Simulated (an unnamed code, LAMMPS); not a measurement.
## Forces in amorphous Cd13Zn17Se30 (60 atoms) up the ladder of functionals

Aim: see how levels and forces of amorphous Cd13Zn17Se30 (60 atoms) change from semilocal to hybrid functionals, and at what cost.

Main program and level: unnamed code; Kohn-Sham DFT, PBE, PAW (set soft_2), plane waves.

This is a report of a sequence of runs, with most program output left out.

In doubt: the hybrid run may have settled on a false gap or state (step 4), so the values of those runs are not to be relied on; a hybrid run on one k-point (step 4), which bears on gaps, levels and energies.

**1. Starting point**

The cell holds 60 atoms: 13 Cd, 17 Zn and 30 Se. Its edges and angles: a = 11.741 Å, b = 11.741 Å, c = 11.741 Å, α = 90.0°, β = 90.0°, γ = 90.0°. 60 atoms (13 Cd, 17 Zn, 30 Se) placed at random at 5.07 g/cm³, melted at 2500 K for 10 ps at fixed volume with the Stillinger-Weber II-VI potential (Zhou et al., Phys. Rev. B 88, 085309 (2013)). Quenched from 2500 K to 300 K at 5 K/ps and fixed volume, annealed at 800 K for 20 ps, held 5 ps.

Before any run, some limits are plain. The quench rate of 5 K/ps far exceeds what a furnace or splat quench reaches, so expect more defects and frozen-in strain than in a real sample. The starting topology of bonds comes from the classical model, and needn't be the one that DFT or experiment would give. Sampling is at Γ alone, for a cell whose shortest periodic width is 12 Å.

**2. Making the structure**

A classical potential supplies the starting structure, since it reaches far longer times than DFT.

This step: classical MD, Stillinger-Weber II-VI potential (Zhou et al., Phys. Rev. B 88, 085309 (2013)) (LAMMPS 22 Jul 2025 - Update 4).

The input, in.lmp:

```
# melt-quench of Cd13Zn17Se30
units metal
atom_style atomic
boundary p p p
region box block 0 11.7405 0 11.7405 0 11.7405
create_box 3 box
mass 1 112.4140   # Cd
mass 2 65.3800   # Zn
mass 3 78.9710   # Se
create_atoms 1 random 13 663972 NULL overlap 2.16 maxtry 2000
create_atoms 2 random 17 663979 NULL overlap 2.16 maxtry 2000
create_atoms 3 random 30 663986 NULL overlap 2.16 maxtry 2000
pair_style sw
pair_coeff * * CdTeZnSeHgS0.sw Cd Zn Se
neigh_modify delay 0 every 1 check yes
thermo_style custom step time temp pe press density
thermo_modify norm yes
timestep 0.001
thermo 100
min_style cg
minimize 1e-4 1e-4 200 2000
reset_timestep 0
velocity all create 2500 663973 mom yes dist gaussian
fix lim all nve/limit 0.05
fix lan all langevin 2500 2500 0.1 663974 zero yes
thermo 500
run 1000 post no
unfix lim
unfix lan
thermo 1666
fix md all nvt temp 2500 2500 0.1
run 10000 post no
unfix md
thermo 44000
# [... 12 lines left out ...]
fix md all nvt temp 800 300 0.1
run 10000 post no
unfix md
thermo 2500
fix md all nvt temp 300 300 0.1
run 5000 post no
unfix md
write_dump all custom glass.dump id type xs ys zs modify sort id
```

Command:

```bash
$ lmp -in in.lmp -log none -nocite
```

**3. Plane-wave single point**

This run is the reference for what follows, at a cutoff of 420 eV.

The input, input.yaml:

```yaml
crystal:
  lattice:
    - [11.7405, 0.0, 0.0]
    - [0.0, 11.7405, 0.0]
    - [0.0, 0.0, 11.7405]
  atoms:
    - { symbol: Cd, position: [0.59733, 0.20467, 0.59457] }
    - { symbol: Cd, position: [0.69845, 0.9015, 0.38832] }
    - { symbol: Cd, position: [0.88588, 0.11268, 0.01874] }
    - { symbol: Cd, position: [0.82944, 0.81973, 0.95524] }
    - { symbol: Cd, position: [0.49346, 0.24802, 0.35734] }
    - { symbol: Cd, position: [0.90298, 0.57522, 0.23426] }
    - { symbol: Cd, position: [0.19534, 0.77611, 0.54088] }
    - { symbol: Cd, position: [0.49728, 0.94294, 0.70564] }
[... 48 atom lines left out ...]
    - { symbol: Se, position: [0.32079, 0.86822, 0.06207] }
    - { symbol: Se, position: [0.69554, 0.99758, 0.58394] }
    - { symbol: Se, position: [0.47528, 0.8737, 0.34776] }
    - { symbol: Se, position: [0.99184, 0.17696, 0.55718] }
kpoints:
  mp_grid: { grid: [1, 1, 1] }
hamiltonian:
  xc: pbe
scf:
  occupations: { method: gaussian, width: 0.05 }
output:
  forces: true
  stress: true
  populations: true
  dos:
    method: { smearing: { sigma: 0.08 } }
    de: 0.1
    projected: { site_lists: { Cd: [Cd], Se: [Se], Zn: [Zn] } }
  eigenvalues: true
  write_density: true
  write_potential: true
  volumetric_format: npy
```

Command:

```bash
$ dft run input.yaml --threads 4 --pin off --max-ram 15872MiB --backend cpu --events-out ev --progress --plain --runs-dir out
```

The job ended after 71 s (4 threads of AMD EPYC 7R43, shared host; peak memory 2.7 GiB; 4.3 min of CPU time).

Numbers from this run:

- free energy: -327825.9489 eV
- free energy per atom: -5463.7658 eV/atom
- SCF cycles: 16
- pressure: -0.2592 GPa
- r.m.s. force component: 0.4144 eV/Å
- longest force: 1.53 eV/Å
- Fermi energy: 6.966 eV
- levels partly filled by over 2 per cent: 2
- spilling of the projection: 0.006312

The r.m.s. force component of 0.41 eV/Å and the pressure of -0.26 GPa set the scale for the differences below.

**4. Functional HSE06**

HSE06 mixes in a quarter of exact exchange at short range, which counters self-interaction, at a higher cost.

This step: Kohn-Sham DFT, HSE06, PAW (set soft_2), plane waves (unnamed code).

input.yaml: that of step 3 with these lines changed.

```diff
@@ -10,3 +10,3 @@
 hamiltonian:
-  xc: pbe
+  xc: hse06
 scf:
@@ -22,4 +22 @@
   eigenvalues: true
-  write_density: true
-  write_potential: true
-  volumetric_format: npy
```

It took 50 min on 4 threads; peak memory 6.6 GiB; 3.2 h of CPU time.

The program notes that the gap may close elsewhere in the zone, the gap was narrow in the semilocal warm-up, the stability of the SCF solution was not settled, the exchange threshold is loose for the stress and the SCF threshold is loose for the stress.

Forces differ from the reference by 111 meV/Å r.m.s., 27 % of their size; the pressure by -1.2 GPa. It took 50 min and 108 cycles; the reference's time can't be set against it, since the two runs asked for unlike analyses.

The run gave:

| Quantity | Value |
| --- | --- |
| free energy | -327920.1870 eV |
| free energy per atom | -5465.3364 eV/atom |
| SCF cycles | 108 |
| pressure | -1.411 GPa |
| r.m.s. force component | 0.4764 eV/Å |
| longest force | 1.573 eV/Å |
| Fermi energy | 6.795 eV |
| gap (highest filled to lowest empty level) | 0.2043 eV |
| spilling of the projection | 0.006065 |

Length of the force by element and coordination:

```csv
element,coordination,atoms,mean length of the force (eV/Å),spread,least,most
Cd,all,13,0.671,0.326,0.260,1.42
Cd,2,1,0.534,0,0.534,0.534
Cd,3,2,0.733,0.147,0.586,0.879
Cd,4,10,0.672,0.362,0.260,1.42
Se,all,30,0.781,0.364,0.191,1.57
Se,3,10,0.775,0.293,0.357,1.33
Se,4,20,0.784,0.395,0.191,1.57
Zn,all,17,0.705,0.413,0.177,1.46
Zn,2,1,1.45,0,1.45,1.45
Zn,3,4,1.05,0.220,0.779,1.34
Zn,4,12,0.526,0.325,0.177,1.46
```

Löwdin charges by element and coordination (they lack the spilled electrons, 0.095 e an atom on average):

```csv
element,coordination,atoms,mean charge (e),spread,least,most
Cd,all,13,1.19,0.0859,1.02,1.29
Cd,2,1,1.02,0,1.02,1.02
Cd,3,2,1.06,0.0377,1.02,1.10
Cd,4,10,1.24,0.0237,1.19,1.29
Se,all,30,-1.01,0.0818,-1.13,-0.789
Se,3,10,-0.951,0.102,-1.08,-0.789
Se,4,20,-1.04,0.0456,-1.13,-0.942
Zn,all,17,1.21,0.0785,0.983,1.27
Zn,2,1,0.983,0,0.983,0.983
Zn,3,4,1.15,0.0669,1.05,1.22
Zn,4,12,1.25,0.0115,1.23,1.27
```

States in the cell by windows of 1 eV, zero at the Fermi level; the larger projections on atomic orbitals stand beside the total:

```csv
from (eV),to (eV),total,Se p,Zn d,Cd d,Zn s,Se s
-14,-13,20.6,0.2,0.5,0.7,0.5,18.1
-13,-12,0.0,0.0,0.0,0.0,0.0,0.0
-12,-11,1.0,0.0,0.0,1.0,0.0,0.0
-11,-10,87.9,1.5,6.6,79.1,0.1,0.5
-10,-9,162.8,2.5,113.0,45.4,0.2,1.4
-9,-8,48.3,0.6,46.4,0.5,0.1,0.6
-8,-7,0.0,0.0,0.0,0.0,0.0,0.0
-7,-6,5.6,3.2,0.1,0.1,1.7,0.1
-6,-5,31.3,20.3,0.5,0.3,5.3,0.9
-5,-4,23.3,17.1,0.3,0.3,1.7,0.8
-4,-3,35.7,31.9,0.5,0.4,0.5,0.3
-3,-2,43.9,39.9,0.6,0.6,0.4,0.3
-2,-1,30.5,27.6,0.4,0.4,0.4,0.2
-1,0,9.7,7.7,0.1,0.0,0.5,0.3
0,1,7.5,4.1,0.0,0.0,1.0,0.2
1,2,6.6,1.6,0.0,0.0,1.5,0.2
2,3,22.3,4.8,0.0,0.0,5.5,0.8
3,4,24.0,4.7,0.0,0.0,4.1,0.5
4,5,30.1,3.4,0.0,0.0,3.0,0.2
```

The curve was stored every 0.100 eV, coarse against its broadening of 0.08 eV, so these counts are rough.

Between -26 and -14 eV lie 39 more states.

The stored curve holds about 540 of the 944 electrons; the rest, give or take the few that broadening carries across the Fermi level, lie in deeper levels below its range.

The levels nearest the highest filled one (over half full), pooled over k-points and spins:

```csv
level less the highest filled one (eV),occupation
-0.944,2
-0.860,2
-0.674,2
-0.318,2
-0.061,2
0,2.00
0.204,0.004
0.319,0
0.582,0
1.07,0
1.34,0
1.57,0
```

**5. Functional r2SCAN (500 eV)**

The meta-GGA r2SCAN uses the kinetic energy density as well as the density and its gradient. Besides, the cutoff goes from 420 to 500 eV.

This step: Kohn-Sham DFT, r2SCAN, PAW (set soft_2), plane waves (unnamed code).

input.yaml: that of step 4 with these lines changed.

```diff
@@ -10,3 +10,3 @@
 hamiltonian:
-  xc: hse06
+  xc: r2scan
 scf:
```

It took 2.2 min on 4 threads; peak memory 5.2 GiB; 8.5 min of CPU time.

Forces differ from the reference by 75 meV/Å r.m.s., 18 % of their size; the pressure by -1.7 GPa. It took 2.2 min and 18 cycles; the reference's time can't be set against it, since the two runs asked for unlike analyses.

**6. Functional LDA**

LDA has no gradient correction and tends to overbind.

This step: Kohn-Sham DFT, LDA, PAW (set soft_2), plane waves (unnamed code).

input.yaml: that of step 5 with these lines changed.

```diff
@@ -10,3 +10,3 @@
 hamiltonian:
-  xc: r2scan
+  xc: lda
 scf:
```

Elapsed: 61 s, on 4 threads; peak memory 2.5 GiB.

Forces differ from the reference by 94 meV/Å r.m.s., 23 % of their size; the pressure by -4.4 GPa.

**7. Functional PBEsol**

PBEsol restores the gradient expansion of exchange for slowly varying densities and usually gives shorter bonds in solids than PBE.

This step: Kohn-Sham DFT, PBEsol, PAW (set soft_2), plane waves (unnamed code).

input.yaml: that of step 6 with these lines changed.

```diff
@@ -10,3 +10,3 @@
 hamiltonian:
-  xc: lda
+  xc: pbesol
 scf:
```

It took 61 s on 4 threads; peak memory 2.6 GiB.

Forces differ from the reference by 50 meV/Å r.m.s., 12 % of their size; the pressure by -2.6 GPa.

**8. Changed: basis.xc_grid = 4**

Changed here: basis.xc_grid = 4.

This step: Kohn-Sham DFT, PBE, PAW (set soft_2), plane waves (unnamed code).

input.yaml: that of step 7 with these lines changed.

```diff
@@ -10,3 +10,3 @@
 hamiltonian:
-  xc: pbesol
+  xc: pbe
 scf:
@@ -22 +22,3 @@
   eigenvalues: true
+basis:
+  xc_grid: 4
```

It took 62 s on 4 threads; peak memory 3.5 GiB; 3.9 min of CPU time.

Forces differ from the reference by 0.001 meV/Å r.m.s., 2.0e-4 % of their size. The change had no effect here: energy, forces and cycles are those of the reference.

**9. Cost against change**

Each row is set against the plane-wave reference (Kohn-Sham DFT, PBE, PAW (set soft_2), plane waves; r.m.s. force component 0.414 eV/Å). Energies are set beside the reference only for runs with its functional, potentials and electron count. Times are for 4 threads of AMD EPYC 7R43, shared host. The reference's time includes grids, which some other runs skip.

```csv
run,"Δ force, r.m.s. (meV/Å)",share of r.m.s. force (%),Δ energy (meV/atom),Δ pressure (GPa),cycles,time,host memory (GiB)
reference,-,-,-,-,16,71 s,2.7
functional HSE06,111,26.8,-,-1.15,108,50 min,6.6
functional r2SCAN (500 eV),75.3,18.2,-,-1.70,18,2.2 min,5.2
functional LDA,94.3,22.8,-,-4.41,17,61 s,2.5
functional PBEsol,49.9,12.0,-,-2.65,17,61 s,2.6
basis.xc_grid = 4,0.001,2.0e-4,-3.0e-4,0,16,62 s,3.5
```

**10. What the reference run shows**

With the settings judged, the reference run is read for its physics.

Neighbours are counted within 2.98 Å (Se-Zn), 3.23 Å (Se-Cd).

Length of the force by element and coordination:

```csv
element,coordination,atoms,mean length of the force (eV/Å),spread,least,most
Cd,all,13,0.587,0.321,0.234,1.32
Cd,2,1,0.360,0,0.360,0.360
Cd,3,2,0.532,0.152,0.380,0.684
Cd,4,10,0.621,0.349,0.234,1.32
Se,all,30,0.694,0.328,0.217,1.53
Se,3,10,0.64,0.264,0.295,1.18
Se,4,20,0.721,0.353,0.217,1.53
Zn,all,17,0.574,0.327,0.158,1.32
Zn,2,1,0.954,0,0.954,0.954
Zn,3,4,0.788,0.311,0.391,1.21
Zn,4,12,0.471,0.286,0.158,1.32
```

Löwdin charges by element and coordination (they lack the spilled electrons, 0.099 e an atom on average):

```csv
element,coordination,atoms,mean charge (e),spread,least,most
Cd,all,13,1.13,0.0871,0.954,1.24
Cd,2,1,0.954,0,0.954,0.954
Cd,3,2,0.999,0.0321,0.967,1.03
Cd,4,10,1.18,0.0317,1.12,1.24
Se,all,30,-0.944,0.0791,-1.05,-0.741
Se,3,10,-0.874,0.0901,-1.000,-0.741
Se,4,20,-0.978,0.0413,-1.05,-0.882
Zn,all,17,1.15,0.0862,0.874,1.22
Zn,2,1,0.874,0,0.874,0.874
Zn,3,4,1.09,0.0539,1.01,1.15
Zn,4,12,1.19,0.014,1.17,1.22
```

States in the cell by windows of 1 eV, zero at the Fermi level; the larger projections on atomic orbitals stand beside the total:

```csv
from (eV),to (eV),total,Se p,Zn d,Cd d,Zn s,Se s
-18,-14,0.0,0.0,0.0,0.0,0.0,0.0
-14,-13,20.8,0.1,0.2,0.4,1.5,17.8
-13,-12,37.4,0.3,0.6,1.0,1.0,33.6
-12,-11,1.8,0.0,0.0,0.0,0.0,1.6
-11,-10,0.0,0.0,0.0,0.0,0.0,0.0
-10,-9,6.3,0.1,0.0,6.1,0.0,0.0
-9,-8,122.2,2.6,0.7,117.5,0.2,0.9
-8,-7,67.0,2.0,62.7,1.7,0.2,0.2
-7,-6,104.4,2.5,100.3,0.4,0.3,0.6
-6,-5,14.4,7.8,0.8,0.2,3.7,0.4
-5,-4,31.9,19.6,1.2,0.4,4.6,1.1
-4,-3,30.6,24.3,0.8,0.4,1.3,0.7
-3,-2,40.6,36.1,1.0,0.6,0.5,0.3
-2,-1,46.3,41.2,1.0,0.7,0.6,0.3
-1,0,16.2,13.5,0.2,0.1,0.6,0.3
0,1,10.3,5.4,0.1,0.0,1.3,0.3
1,2,14.6,3.9,0.0,0.0,3.6,0.5
2,3,25.3,6.5,0.0,0.0,5.4,0.7
3,4,25.4,4.3,0.0,0.0,3.6,0.3
4,5,36.9,2.7,0.0,0.0,1.7,0.1
```

The curve was stored every 0.100 eV, coarse against its broadening of 0.08 eV, so these counts are rough.

The stored curve holds about 540 of the 944 electrons; the rest, give or take the few that broadening carries across the Fermi level, lie in deeper levels below its range.

The levels nearest the highest filled one (over half full), pooled over k-points and spins:

```csv
level less the highest filled one (eV),occupation
-0.780,2
-0.662,2
-0.550,2
-0.144,2
-0.0617,2.00
0,1.72
0.0757,0.287
0.204,0
0.293,0
0.623,0
0.860,0
1.11,0
```

Electrostatic potential energy in the bc plane at fractional x = 0.194, with atoms of Cd and Zn and Se within 0.2 Å of it. With pseudopotentials it is smooth inside the atoms' cores, unlike the true potential.

Ten even steps from '0' (-22 eV) to '9' (11 eV), each cell a mean:
```
214776679999999877899999999999985
103788899999999877789999999877874
556899999878899854589999997412477
888999998433578865688777886200278
999999996233368988885333577522589
999999997333379999973465268888899
999999999766799999973354379999999
999999999999999999997545789999999
999999999999999999999988777899999
999877899999999999999986311379999
986322479999999899999973000148999
973000158999875557899984100158999
973100258999741013799987433589999
986423589998720002687667888999999
988778899999742114774334799999999
743358999999986668863333799999999
345536899999999999985445899999998
346535876678999999998878899999998
643347620027999999999754579999999
988888400005899988997300038999999
999998620027897433577100027999999
999999876678984465357510158999999
999987788999984465358887889999999
777875578999997433479999999999998
```
Columns run along b (11.7 Å; values clipped at the 3rd and 97th percentile), rows up along c (11.7 Å). Atoms in or near the plane, at fractional coordinates: Cd at (0.78, 0.54), Cd at (0.14, 0.49), Zn at (0.70, 0.15), Zn at (0.26, 0.18), Se at (0.08, 0.28), Se at (0.67, 0.75), Se at (0.50, 0.07).

(Continued in part 2 of 2.)

[Logs are printed without paths, hosts, clocks, repeated set-up lines and the standing remarks that a program may print on its own settings, such as how far it seeks lower states.]

[Hosts, paths, dates, database ids (printed as entryN), source tags and the programs' standing remarks are cut or masked in the printed files.]
